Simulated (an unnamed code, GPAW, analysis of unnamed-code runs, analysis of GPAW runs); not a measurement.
# Substitutional B in diamond: charge-transition level against experiment (GPAW), part 3 of 4

Aim: the charge-transition level of substitutional B in diamond, to be set beside the measurement. Set-up: PBE, plane waves 500 eV, 64-site cell, measured lattice, k: the zone centre alone then 2x2x2 shifted, start relaxed with the unnamed code. The model is a cell of 64 host atoms with 1 C taken out and 1 B put in. The level is the Fermi energy at which two charge states have equal formation energy, after a correction for the images of the charge. The measured lattice removes the functional's error in the volume.

GPAW 26.7.0; PBE, plane waves 500 eV, 64-site cell, measured lattice, k: the zone centre alone then 2x2x2 shifted, start relaxed with the unnamed code.

So far: Starting point; Relaxation, charge 0; Single point, charge 0.

### 4. Relaxation, charge −1

Level of this step: GPAW plane-wave PAW DFT, PBE; relaxation of all atoms of a defect supercell (GPAW).

File run.py:

```python
import numpy as np
from ase.io import read, write
from ase.parallel import parprint, world
from gpaw import GPAW, PW
from ase.optimize import BFGS

atoms = read('POSCAR')
calc = GPAW(mode=PW(500),
            xc='PBE',
            kpts={'size': (1, 1, 1), 'gamma': True},
            charge=-1,
            occupations={'name': 'fermi-dirac', 'width': 0.01},
            nbands=136,
            convergence={'density': 1e-05, 'forces': 0.001},
            maxiter=150,
            symmetry='off',
            txt='gpaw.txt')
atoms.calc = calc
opt = BFGS(atoms, trajectory='relax.traj', logfile='-')
done = opt.run(fmax=0.02, steps=80)
parprint('Converged:', done)
energy = atoms.get_potential_energy()
forces = atoms.get_forces()
parprint(f'Energy: {energy:.6f} eV, largest force {np.linalg.norm(forces, axis=1).max():.4f} eV/A')
calc.write('gs.gpw')
write('final.xyz', atoms)
for s in range(calc.get_number_of_spins()):
    parprint('Levels (eV), spin', s, calc.get_eigenvalues(kpt=0, spin=s)[-16:].round(3))
```

File POSCAR:

```
C  B  C 
 1.0000000000000000
     7.1334799999999996    0.0000000000000000    0.0000000000000000
     0.0000000000000000    7.1334799999999996    0.0000000000000000
     0.0000000000000000    0.0000000000000000    7.1334799999999996
 C   B   C  
   7   1  56
Direct
 -0.0008947105437015  0.0003571171237130  0.2514939710062071
 -0.0008882133833709  0.2513863385860804  0.0004755193825464
[... 1 atom line left out ...]
  0.2465462189790509  0.2477969323147767  0.2479130167754319
  0.1241162258773834  0.1253777307620624  0.3746700432979795
  0.1241262249258557  0.3745632205579225  0.1254882278380489
  0.3733039588467738  0.1253712338163630  0.1254871005020146
  0.3747451353470837  0.3759851414466015  0.3761099143859283
[... 6 atom lines left out ...]
  0.3761790224632766  0.1253751015263742  0.6267366315492759
[... 7 atom lines left out ...]
  0.3761840466111609  0.6266168534043788  0.1254955665408909
[... 3 atom lines left out ...]
  0.2465502813591004  0.5041832221458820  0.5043013048424800
[... 9 atom lines left out ...]
  0.6253616151819978  0.1253732300894620  0.3775495447030422
  0.6253644434243985  0.3774302741633043  0.1254890706934349
[... 3 atom lines left out ...]
  0.5029378834125723  0.2477972384652267  0.5043095578169646
[... 6 atom lines left out ...]
  0.5029435998326847  0.5041853964849550  0.2479165361711134
[... 14 atom lines left out ...]
  0.8747376432774443  0.8760046894628202  0.8761082574518080
```

Run with:

```
$ OMP_NUM_THREADS=1 mpirun -n 4 gpaw python run.py > stdout
```

Log:

```text
__  _  _
 | _ |_)|_||  |
 |__||  | ||/\| - 26.7.0

Input parameters:
  mode=PW(ecut=500.0),
  charge=-1,
  convergence={'density': 1e-05, 'forces': 0.001},
  kpts=MonkhorstPack(size=(1, 1, 1), gamma=True),
  maxiter=150,
  nbands=136,
  occupations=Occupations(name='fermi-dirac', width=0.01),
  symmetry=Symmetry(point_group=False, time_reversal=False),
  xc=XC(name='PBE')

Diagonalizing LCAO Hamiltonian
Converting LCAO to pw mode
     .-----------------.
    /|                 |
   / |     C        C  |
  /  |C  C     C C     |
 *   | C C  C   C C  C |
 |  C| C  C  C  C  C  C|
 |   C C  CC  C C  CC  |
 |C  |C C  C   C C     |
 |   |CC B     CC C    |
 | CC.----C-CC-----C---.
 |  /CC      CCC      /
 | /    C C      C C /
 |/        C        /
 *----C-------C----*

Atoms  # Å, Bohr magnetons
|    | symbol |         x |        y |        z |    initial magnetic moments |
|----|--------|-----------|----------|----------|-----------------------------|
|  0 |      C | -0.006382 | 0.002547 | 1.794027 | ( 0.0000,  0.0000,  0.0000) |
|  1 |      C | -0.006336 | 1.793259 | 0.003392 | ( 0.0000,  0.0000,  0.0000) |
|  2 |      C |  1.784313 | 0.002520 | 0.003359 | ( 0.0000,  0.0000,  0.0000) |
|  3 |      C |  1.758733 | 1.767654 | 1.768483 | ( 0.0000,  0.0000,  0.0000) |
|  4 |      C |  0.885381 | 0.894380 | 2.672701 | ( 0.0000,  0.0000,  0.0000) |
|  5 |      C |  0.885452 | 2.671939 | 0.895168 | ( 0.0000,  0.0000,  0.0000) |
|  6 |      C |  2.662956 | 0.894333 | 0.895160 | ( 0.0000,  0.0000,  0.0000) |
|  7 |      B |  2.673237 | 2.682082 | 2.682973 | ( 0.0000,  0.0000,  0.0000) |
|  8 |      C | -0.000738 | 0.008235 | 5.356906 | ( 0.0000,  0.0000,  0.0000) |
|  9 |      C |  0.000320 | 1.791746 | 3.573370 | ( 0.0000,  0.0000,  0.0000) |
| 10 |      C |  1.782753 | 0.009340 | 3.573417 | ( 0.0000,  0.0000,  0.0000) |
| 11 |      C |  1.782749 | 1.791727 | 5.355848 | ( 0.0000,  0.0000,  0.0000) |
| 12 |      C |  0.890427 | 0.899354 | 6.248111 | ( 0.0000,  0.0000,  0.0000) |
| 13 |      C |  0.885392 | 2.692399 | 4.470750 | ( 0.0000,  0.0000,  0.0000) |
| 14 |      C |  2.683466 | 0.894361 | 4.470813 | ( 0.0000,  0.0000,  0.0000) |
| 15 |      C |  2.673178 | 2.682199 | 6.249727 | ( 0.0000,  0.0000,  0.0000) |
| 16 |      C |  0.000358 | 3.572599 | 1.792495 | ( 0.0000,  0.0000,  0.0000) |
[...]
| 56 |      C |  3.563645 | 3.572596 | 5.355822 | ( 0.0000,  0.0000,  0.0000) |
| 57 |      C |  3.563623 | 5.355032 | 3.573397 | ( 0.0000,  0.0000,  0.0000) |
| 58 |      C |  5.346073 | 3.572663 | 3.573401 | ( 0.0000,  0.0000,  0.0000) |
| 59 |      C |  5.347170 | 5.356108 | 5.356930 | ( 0.0000,  0.0000,  0.0000) |
| 60 |      C |  4.456031 | 4.464926 | 6.248110 | ( 0.0000,  0.0000,  0.0000) |
| 61 |      C |  4.456010 | 6.247258 | 4.465767 | ( 0.0000,  0.0000,  0.0000) |
| 62 |      C |  6.238375 | 4.464983 | 4.465769 | ( 0.0000,  0.0000,  0.0000) |
| 63 |      C |  6.239923 | 6.248962 | 6.249701 | ( 0.0000,  0.0000,  0.0000) |

Unit cell  # Å
| periodic |        x |        y |        z |  lengths |    angles |
|----------|----------|----------|----------|----------|-----------|
|      yes | 7.133480 | 0.000000 | 0.000000 | 7.133480 | 90.000000 |
|      yes | 0.000000 | 7.133480 | 0.000000 | 7.133480 | 90.000000 |
|      yes | 0.000000 | 0.000000 | 7.133480 | 7.133480 | 90.000000 |

Number of symmetries: 1
Symmetry operations  # r_c * U_cc + t_c -> r_c
|   | kind |            matrix            |
|---|------|------------------------------|
| 0 |  E   |  1, 0, 0,  0, 1, 0,  0, 0, 1 |

BZ-sampling:
  Number of BZ points: 1
  Number of IBZ points: 1

  Monkhorst-Pack size: [1, 1, 1]
  Monkhorst-Pack shift: [0, 0, 0]

K-points  # in reciprocal-cell coordinates
|   |                                coordinates |     weight |
|---|--------------------------------------------|------------|
| 0 | (  0.00000000,   0.00000000,   0.00000000) | 1.00000000 |

Plane wave coefficients: 4586
Cutoff: 500.0 eV

Spin-components: 1 (collinear spins)
Bands:           136
Projectors:      320
Spin-degeneracy: 2
Datatype:        float64

Density:
  Valence electrons: 255.0
  Components: 1
  Grid points: [40 40 40]
  Charge: -1.0  # |e|

Potential:
  Grid points: [40 40 40]

species:
  C:
    name:    Carbon
    Z:       6.0
    valence: 4
    core:    2
    charge:  0.0  # [|e|]
    compensation charges:
      type: gauss
      rc: 0.20  # [Å]
      lmax: 2
    cutoffs:
      filter: 1.14  # [Å]
      core: 1.14  # [Å]
    projectors
    | kind |    occ | energy [eV] | rcut [Å] |
    |------|--------|-------------|----------|
    |   2s |  2.000 |     -13.751 |    0.635 |
    |   2p |  2.000 |      -5.284 |    0.635 |
    |    s |        |      13.461 |    0.635 |
    |    p |        |      21.927 |    0.635 |
    |    d |        |       0.000 |    0.635 |

    Using partial waves for C as LCAO basis

  B:
    name:    Boron
    Z:       5.0
    valence: 3
    core:    2
    charge:  0.0  # [|e|]
    compensation charges:
      type: gauss
      rc: 0.20  # [Å]
      lmax: 2
    cutoffs:
      filter: 1.14  # [Å]
      core: 1.38  # [Å]
    projectors
    | kind |    occ | energy [eV] | rcut [Å] |
    |------|--------|-------------|----------|
    |   2s |  2.000 |      -9.443 |    0.635 |
    |   2p |  1.000 |      -3.606 |    0.635 |
    |    s |        |      17.768 |    0.635 |
    |    p |        |      23.605 |    0.635 |
    |    d |        |       0.000 |    0.635 |

    Using partial waves for B as LCAO basis

Reference energy: -65410.060842  # eV

eigensolver:
  PPCG
  Converge bands: occupied
  niter=2

density mixing:
  MSR1-Mixer
  Pratt-step length: 0.05
  Maximum mixing coefficient: 0.75
  Old densities: 10
  SVD Regularization: 0.005
  Good broyden scale: 1.0
  Trust region scale: 1.0
  Backstep threshold: 4.0
  History deletion threshold: 6.0
  Fourier metric: weight=20.0, sigma=0.015

occupation numbers:
  Fermi-Dirac:
    width: 0.0100  # eV

poisson solver:
  ecut: 4000.0  # eV
  uniform background charge: -1.0  # electrons

xc functional:
  name: PBE with 2 nearest neighbor stencil

convergence criteria:
- Maximum integral of absolute [dens]ity change: 1e-05 electrons / valence electron
- Maximum change in the atomic [forces] across last 2 cycles: 0.001 eV/Ang OR
Maximum error relative to the maximum force is below inf
- Maximum [total energy] change in last 3 cyles: 0.0005 eV / valence electron
- Maximum integral of absolute [eigenst]ate change: 4e-08 eV^2 / valence electron
maximum number of iterations: 150

SCF iterations
|iter     | |      energy | eigst |  dens |force |
|---------|-|-------------|-------|-------|------|
|iter:   1| | -577.769905 | +0.10 |       |      |
|iter:   2| | -575.266276 | -2.07 | -0.79 |      |
|iter:   3| | -560.142598 | -1.24 | -0.82 |      |
|iter:   4| | -559.934948 | -2.19 | -1.48 |      |
|iter:   5| | -559.939729 | -3.00 | -2.29 |      |
|iter:   6| | -559.935568c| -3.66 | -2.62 |      |
|iter:   7| | -559.935740c| -5.11 | -3.17 |      |
|iter:   8| | -559.935752c| -6.64 | -3.89 |      |
|iter:   9| | -559.935754c| -7.46c| -4.34 |      |
|iter:  10| | -559.935754c| -7.50c| -4.74 |      |
|iter:  11| | -559.935754c| -8.05c| -5.29c|      |
|iter:  12| | -559.935754c| -8.88c| -5.90c|-4.03c|

Converged in 12 steps
Energy contributions relative to reference atoms: (reference = -65410.060842)

Energy contributions:
  Kinetic:         590.324971
  Coulomb:        -519.093437
  Zero:              0.706207
  External:          0.000000
  Xc:             -631.873495
  Entropy:          -0.000000
  Spinorbit:         0.000000
  ----------------------------
  Free energy:    -559.935754
  Extrapolated:   -559.935754

dipole moment: (52.258416, -114.789201, -114.591435)  # |e|*Ang

Fermi level: 13.883
Eigenvalues  # (at kpt = [0.000, 0.000, 0.000])
| band index |      eig [eV] | occ [0-2] |
|------------|---------------|-----------|
|          0 |        -9.433 |     2.000 |
|        ... |               |           |
|        120 |         9.332 |     2.000 |
|        121 |         9.332 |     2.000 |
|        122 |        10.336 |     2.000 |
|        123 |        10.336 |     2.000 |
|        124 |        10.336 |     2.000 |
|        125 |        12.280 |     2.000 |
|        126 |        12.280 |     2.000 |
|        127 |        12.280 |     2.000 |
|        128 |        16.424 |     0.000 |
|        129 |        16.424 |     0.000 |
|        130 |        16.502 |     0.000 |
|        131 |        16.503 |     0.000 |
|        132 |        16.509 |     0.000 |
|        133 |        16.595 |     0.000 |
|        134 |        17.215 |     0.000 |
|        135 |        17.236 |     0.000 |

Gap: 4.145 eV
Transition (v -> c):
  (s=0, k=0, n=127, [0.00, 0.00, 0.00]) -> (s=0, k=0, n=128, [0.00, 0.00, 0.00])
No difference between direct/indirect transitions

Forces  # eV/Ang
|        x |        y |        z |
|----------|----------|----------|
|  0.00041 |  0.00019 | -0.00029 |  # C    0
| -0.00052 | -0.00131 | -0.00088 |  # C    1
| -0.00049 |  0.00006 | -0.00013 |  # C    2
|  0.00422 |  0.00439 |  0.00357 |  # C    3
|  0.00159 |  0.00018 |  0.00138 |  # C    4
|  0.00041 |  0.00086 |  0.00047 |  # C    5
|  0.00200 |  0.00095 |  0.00062 |  # C    6
|  0.00007 |  0.00114 | -0.00013 |  # B    7
| -0.00045 | -0.00114 |  0.00009 |  # C    8
|  0.00081 | -0.00092 |  0.00045 |  # C    9
|  0.00029 | -0.00013 | -0.00008 |  # C   10
|  0.00046 | -0.00056 | -0.00104 |  # C   11
|  0.00019 | -0.00016 | -0.00005 |  # C   12
|  0.00163 | -0.00167 | -0.00097 |  # C   13
| -0.00163 |  0.00025 | -0.00163 |  # C   14
|  0.00065 | -0.00071 | -0.00094 |  # C   15
[...]
|  0.00067 | -0.00004 | -0.00052 |  # C   56
|  0.00087 | -0.00142 | -0.00001 |  # C   57
| -0.00043 | -0.00108 |  0.00015 |  # C   58
|  0.00048 |  0.00035 | -0.00016 |  # C   59
| -0.00011 |  0.00007 | -0.00014 |  # C   60
|  0.00002 |  0.00058 | -0.00034 |  # C   61
|  0.00006 | -0.00079 | -0.00045 |  # C   62
|  0.00073 | -0.00104 | -0.00036 |  # C   63

# Writing to gs.gpw (mode='')
```

Hardly anything moved in the relaxation; the energy changed by under 0.2 meV an atom.

Neighbours of B8 at the end:

```csv
atom,distance (Å)
C42,1.584
C4,1.584
C27,1.584
C49,1.584
C37,2.528
C5,2.528
C15,2.528
C7,2.528
C46,2.528
C38,2.528
C6,2.528
C31,2.528
C14,2.528
C23,2.528
C21,2.528
C53,2.528
```

(Continued in part 4 of 4.)

[Logs are printed without paths, hosts, clocks, repeated set-up lines and the standing remarks that a program may print on its own settings, such as how far it seeks lower states.]

[Hosts, paths, dates, database ids (printed as entryN), source tags and the programs' standing remarks are cut or masked in the printed files.]

[For some hosts the program warned that the k-mesh of the response run may be too coarse for force constants and the static dielectric constant; such warnings are not shown here.]
